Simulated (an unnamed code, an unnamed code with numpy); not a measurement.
# ZnCdS2: pressure against V/V0, fitted and tested on a withheld row

System: ZnCdS2, 1 Zn, 1 Cd and 2 S in the cell, space group P-4m2. Cell as run: a = 3.928, b = 3.928, c = 5.654 Å, angles 90.0, 90.0, 90.0°, 4 atoms. From the study “ZnCdS2: band edges against volume”.

Method: DFT PBEsol, scalar-relativistic, plane waves, PAW (unnamed code). Settings shared by all rows: cutoff 420 eV, 8×8×6 k-mesh. A parabola through the 4 points from -3.5 to 4.9 GPa with the conduction minimum at Γ gives a gap of 1.38 eV and a slope of 41 meV/GPa at zero pressure. Semilocal functionals usually give gaps that are too small, and light masses that are too light along with them. Spin–orbit coupling is left out, which can shift and split bands of the heavier elements.

Results; the value marked ? is withheld:

```
V/V0  pressure (GPa)
0.85               ?
 0.9            9.24
0.94            4.93
0.97            2.26
1.03           -1.92
1.06           -3.54
```

Choose a law, fit it, and give the withheld pressure (V/V0 = 0.85).

**Law.** The bulk modulus is B = −dP/d ln V, and it changes with volume, so the pressure is fitted as a parabola in u = ln(V/0.97). In symbols, P = c0 + c1 u + c2 u², with pressure in GPa.

**Fit.** Least squares on 5 rows gives c0 = 2.2593, c1 = -80.2991 and c2 = 170.456.

```
V/V0          u  computed     fit  computed − fit
 0.9  -0.074901      9.24   9.230           0.010
0.94  -0.031416      4.93   4.950          -0.020
0.97          0      2.26   2.259           0.001
1.03   0.060018     -1.92  -1.946           0.026
1.06   0.088728     -3.54  -3.524          -0.016
```

At V = 0.97, where u = 0, the slope gives B = −dP/d ln V = 80.3 GPa. The fit crosses zero pressure at u = 0.0301, V = 0.9996.

**Prediction.** At V/V0 = 0.85, u = -0.13206, so the law predicts 15.836 GPa. The computed value is 16.17 GPa, 0.334 above the prediction (2.1 % of it). The row lies beyond the fitted rows, so this is an extrapolation. The miss is 20 times the rms residual of the fit, 0.017.

So the prediction fails: the law follows the fitted rows but not this one.

Wall times in the study that this comes from, which may hold more runs than are used here (unnamed code, PBEsol, ZnCdS2, 4 atoms, cutoff 420 eV), all on 4 threads of Arm Neoverse V2, shared host:

| run | k-mesh | dense mesh | runs | wall time |
| --- | --- | --- | --- | --- |
| SCF | 4×4×4 | – | 1 | 1.5 s |
| cell relaxation | 8×8×6 | – | 8 | 10 to 16 s each |
| SCF, dense-mesh levels and bands, from a saved state | 8×8×6 | 10×10×8 | 2 | 9 to 9.3 s each |
| SCF and states at listed k-points, from a saved state | 8×8×6 | – | 6 | 7 to 10 s each |
| SCF, dense-mesh levels and bands, from a saved state | 8×8×6 | 12×12×8 | 4 | 9 to 9.9 s each |

[Launcher and loader lines and one remark on files are left out of these logs.]

[Logs are printed without paths, hosts, clocks, repeated set-up lines and the standing remarks that a program may print on its own settings, such as how far it seeks lower states.]

[Hosts, paths, dates, database ids (printed as entryN), source tags and the programs' standing remarks are cut or masked in the printed files.]
